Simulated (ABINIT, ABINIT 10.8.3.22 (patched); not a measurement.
# LiHF2 (C2/m): changed settings of a GW run in ABINIT

What do changed inputs do to GW on LiHF2 (C2/m)?

Main program and level: ABINIT 10.8.3.22 (patched build); PBEsol and many-body steps on it, plane waves.

Report form: the programs' logs are mostly left out.

## (1) The starting structure

Symmetry: C2/m, No. 12, monoclinic system. The conventional cell has a = 5.095 Å, b = 3.070 Å, c = 4.903 Å, α = 90.00°, β = 121.02°, γ = 90.00°. Nearest to Li lie 6 F at 2.00 to 2.04 Å. H has 2 F at 1.14 Å nearest. Nearest to F lie 1 H at 1.14 Å and 3 Li at 2.00 to 2.04 Å. Farther neighbours and most contacts between anions are not listed.

Coordinates:

```cif
data_structure
_symmetry_space_group_name_H-M 'C2/m'
_symmetry_Int_Tables_number 12
_cell_length_a 5.0950
_cell_length_b 3.0698
_cell_length_c 4.9029
_cell_angle_alpha 90.000
_cell_angle_beta 121.024
_cell_angle_gamma 90.000
_cell_volume 65.71
loop_
_atom_site_label
_atom_site_type_symbol
_atom_site_symmetry_multiplicity
_atom_site_Wyckoff_symbol
_atom_site_fract_x
_atom_site_fract_y
_atom_site_fract_z
_atom_site_occupancy
Li1 Li 2 a 0.00000 0.00000 0.00000 1
H1 H 2 c 0.00000 0.00000 0.50000 1
F1 F 4 i 0.70980 0.50000 0.75070 1
```

The cell and positions are those that the Materials Project relaxed with its own functionals (PBE, PBE+U or r2SCAN), kept fixed.

## (2) Screening, 4×4×2 mesh, 20 bands, screening to 87.1 eV

This step: ABINIT 10.8.3.22 (patched build); RPA screening on PBEsol, plane waves, norm-conserving pseudopotentials.

The RPA dielectric matrix is built and inverted for each q.

File run.abi:

```
acell 3*1.0 Angstrom
rprim 
  2.547496000000 -1.534899000000 0.000000000000
  2.547496000000 1.534899000000 0.000000000000
  -2.526944000000 -0.000000000000 4.201520000000
ntypat 3
znucl 3 1 9
natom 4
typat 1 2 3 3
xred 
  0.000000000000 0.000000000000 0.000000000000
  0.000000000000 0.000000000000 0.500000000000
  0.209803000000 0.209803000000 0.750702000000
  0.790197000000 0.790197000000 0.249298000000
pp_dirpath "pseudos"
pseudos "Li.upf, H.upf, F.upf"
ecut 36
ngkpt 4 4 2
nshiftk 1
shiftk 0 0 0
kptopt 1
chksymbreak 0
istwfk *1
occopt 1
irdwfk 1
optdriver 3
nband 20
ecuteps 3.2
inclvkb 2
awtr 1
symchi 1
indata_prefix "in"
outdata_prefix "out"
tmpdata_prefix "tmp"
```

Command:

```
abinit run.abi > log
```

The job ended after 6 s (1 MPI rank of Arm Neoverse V2, shared host; peak memory 0.17 GiB).

This step gave:

```
ε∞ with local fields, on this mesh, along the program's q direction : 2.019
the same without local fields                                       : 2.092
plasma frequency                                                    : 27.48 eV
plane waves in the screening matrix                                 : 63
```

Local fields lower ε∞ by 3 %. On a Γ-centred mesh this coarse the value itself is usually too large, while a short band sum pulls it down.

## (3) Base

The self-energy is evaluated for the states that the input lists, and the levels follow from it, in one-shot runs by the linearised quasiparticle equation.

This step: G0W0 on PBEsol, plane waves, norm-conserving pseudopotentials.

run.abi, as its differences from that of step 2:

```diff
@@ -25,8 +25,17 @@
 irdwfk 1
-optdriver 3
+optdriver 4
 nband 20
+gwcalctyp 0
+ecutsigx 36
+symsigma 1
+nkptgw 2
+kptgw 
+  0.0000000000 0.0000000000 0.5000000000
+  0.0000000000 0.0000000000 0.0000000000
+bdgw 
+  8 11
+  8 11
 ecuteps 3.2
-inclvkb 2
-awtr 1
-symchi 1
+irdscr 1
+ppmodel 1
 indata_prefix "in"
```

Command:

```
abinit run.abi > log
```

The job ended after 2.6 s (1 MPI rank; peak memory 0.17 GiB).

Numbers from this step:

- G0W0 gap on the points computed: 13.07 eV
- starting gap on the mesh: 8.408 eV
- k of the valence top: 0, 0, 0
- k of the conduction bottom: 0, 0, 0
- Z at the valence top: 0.837
- Z at the conduction bottom: 0.902
- least direct G0W0 gap on the computed points: 13.07 eV

The gap on the mesh goes from 8.41 eV to 13.07 eV, a correction of +4.67 eV.

## (4) Broadening of the poles

run.abi, as its differences from that of step 3:

```diff
@@ -40,2 +40,3 @@
 ppmodel 1
+zcut 0.01 eV
 indata_prefix "in"
```

Command:

```
abinit run.abi > log
```

The job ended after 2.6 s (1 MPI rank; peak memory 0.17 GiB).

This step gave:

```yaml
g0w0_gap_on_the_points_computed: 13.07 eV
starting_gap_on_the_mesh: 8.408 eV
k_of_the_valence_top: 0, 0, 0
k_of_the_conduction_bottom: 0, 0, 0
z_at_the_valence_top: 0.837
z_at_the_conduction_bottom: 0.902
least_direct_g0w0_gap_on_the_computed_points: 13.07 eV
```

Against G0W0 in ABINIT (4×4×2 mesh, 20 bands, screening to 87.1 eV, Godby-Needs plasmon pole), the gap moves by +0.000 eV.

## (5) Exchange cutoff

run.abi, as its differences from that of step 4:

```diff
@@ -28,3 +28,3 @@
 gwcalctyp 0
-ecutsigx 36
+ecutsigx 72
 symsigma 1
@@ -40,3 +40,2 @@
 ppmodel 1
-zcut 0.01 eV
 indata_prefix "in"
```

Command:

```
abinit run.abi > log
```

Wall time 3.2 s (1 MPI rank); peak memory 0.22 GiB.

Numbers from this step:

- G0W0 gap on the points computed: 13.08 eV
- starting gap on the mesh: 8.408 eV
- k of the valence top: 0, 0, 0
- k of the conduction bottom: 0, 0, 0
- Z at the valence top: 0.837
- Z at the conduction bottom: 0.902
- least direct G0W0 gap on the computed points: 13.08 eV

## (6) Fewer bands in the self-energy

run.abi, as its differences from that of step 5:

```diff
@@ -26,5 +26,5 @@
 optdriver 4
-nband 20
+nband 18
 gwcalctyp 0
-ecutsigx 72
+ecutsigx 36
 symsigma 1
```

Command:

```
abinit run.abi > log
```

Wall time 2.5 s (1 MPI rank); peak memory 0.17 GiB.

This step gave:

```
G0W0 gap on the points computed              : 13.09 eV
starting gap on the mesh                     : 8.408 eV
k of the valence top                         : 0, 0, 0
k of the conduction bottom                   : 0, 0, 0
Z at the valence top                         : 0.837
Z at the conduction bottom                   : 0.902
least direct G0W0 gap on the computed points : 13.09 eV
```

## (7) Scissors in G

run.abi, as its differences from that of step 6:

```diff
@@ -26,3 +26,3 @@
 optdriver 4
-nband 18
+nband 20
 gwcalctyp 0
@@ -40,2 +40,3 @@
 ppmodel 1
+mbpt_sciss 0.5 eV
 indata_prefix "in"
```

Command:

```
abinit run.abi > log
```

The job ended after 2.6 s (1 MPI rank; peak memory 0.17 GiB).

Numbers from this step:

```yaml
g0w0_gap_on_the_points_computed: 13.11 eV
starting_gap_on_the_mesh: 8.408 eV
k_of_the_valence_top: 0, 0, 0
k_of_the_conduction_bottom: 0, 0, 0
z_at_the_valence_top: 0.837
z_at_the_conduction_bottom: 0.902
least_direct_g0w0_gap_on_the_computed_points: 13.11 eV
```

## (8) Smaller part of the screening matrix

run.abi, as its differences from that of step 7:

```diff
@@ -37,6 +37,5 @@
   8 11
-ecuteps 3.2
+ecuteps 1.6
 irdscr 1
 ppmodel 1
-mbpt_sciss 0.5 eV
 indata_prefix "in"
```

Command:

```
abinit run.abi > log
```

The job ended after 1.3 s (1 MPI rank; peak memory 0.06 GiB).

The run stopped with an error after 1.3 s.

The program's words: About to overwrite gbound array (FFT mesh too small) iloop, igb, mgb = 2 55 54 istwfk, mgfft, npw = 1 25 2270

## (9) Contour deformation on a plasmon-pole file

run.abi, as its differences from that of step 8:

```diff
@@ -27,3 +27,3 @@
 nband 20
-gwcalctyp 0
+gwcalctyp 2
 ecutsigx 36
@@ -37,5 +37,4 @@
   8 11
-ecuteps 1.6
+ecuteps 3.2
 irdscr 1
-ppmodel 1
 indata_prefix "in"
```

Command:

```
abinit run.abi > log
```

The job ended after 2.1 s (1 MPI rank; peak memory 0.17 GiB).

The run stopped with an error after 2.1 s.

The fault put into this input: contour deformation on a plasmon-pole file.

## (10) A keyword of another program

run.abi, as its differences from that of step 9:

```diff
@@ -27,3 +27,3 @@
 nband 20
-gwcalctyp 2
+gwcalctyp 0
 ecutsigx 36
@@ -39,2 +39,4 @@
 irdscr 1
+ppmodel 1
+ecut_chi 100
 indata_prefix "in"
```

Command:

```
abinit run.abi > log
```

Elapsed: 0.19 s, on 1 MPI rank; peak memory 0.05 GiB.

The run stopped with an error after 0.19 s.

The program's words: Found token: `ECUT_CHI` in the input file. This name is not one of the registered input variable names (see Action: check your input file. Perhaps you mistyped the input variable, or specified "img", although this was not permitted for this input variable.

The fault put into this input: a keyword of another program.

## (11) The runs together

Times are wall times on 1 MPI rank of Arm Neoverse V2, shared host, good to a factor of about two. A run's time includes the screening step that it read.

```
                           run   mesh  bands  screening cutoff (eV)  DFT gap (eV)  gap on the mesh (eV)  direct (eV)  ε∞ used   time
                          base  4×4×2     20                   87.1         8.408                13.074       13.074     2.02  8.6 s
       broadening of the poles  4×4×2     20                   87.1         8.408                13.074       13.074     2.02  8.6 s
               exchange cutoff  4×4×2     20                   87.1         8.408                13.082       13.082     2.02  9.2 s
fewer bands in the self-energy  4×4×2     18                   87.1         8.408                13.087       13.087     2.02  8.5 s
                 scissors in G  4×4×2     20                   87.1         8.408                13.114       13.114     2.02  8.5 s
```

## (12) What came out

```yaml
base: 13.074 eV
broadening_of_the_poles: 13.074 eV
exchange_cutoff: 13.082 eV
fewer_bands_in_the_self_energy: 13.087 eV
scissors_in_g: 13.114 eV
known_limits: not at the basis limit; coarse k mesh
```

In words: Broadening of the poles: no change against base (keys changed: zcut). Exchange cutoff: +0.008 eV against base (keys changed: ecutsigx). Fewer bands in the self-energy: +0.013 eV against base (keys changed: nband). Scissors in G: +0.040 eV against base (keys changed: mbpt_sciss). Bands and cutoff are finite, so the gap is not at the basis limit. The miss can reach some tenths of an eV and take either sign; the mesh is an error of its own. In the G0W0 runs levels were corrected at 2 k points alone, so a gap called «on the mesh» is the least over those, and an edge elsewhere would be missed. The 4×4×2 mesh is coarse for this cell, which bears on the long-range parts of exchange and screening.

[Paths, hosts, dates, memory and timing lines, banners, echoed tables and standing remarks are left out of the program output.]

[Logs are printed without paths, hosts, clocks, repeated set-up lines and the standing remarks that a program may print on its own settings, such as how far it seeks lower states.]

[Runs of the session that timed out or met a known fault of the program may be left out.]

[Hosts, paths, dates, database ids (printed as entryN), source tags and the programs' standing remarks are cut or masked in the printed files.]

[G0W0 gaps are taken among the corrected bands and points alone; a level outside them can change the order at an edge.]

[Where the unnamed code stands beside ABINIT at settings called matched, ABINIT's density can come from a denser mesh and the files from another edition; pairs whose starting gaps differed by over 0.03 eV were left out, so agreement reads better than it is.]
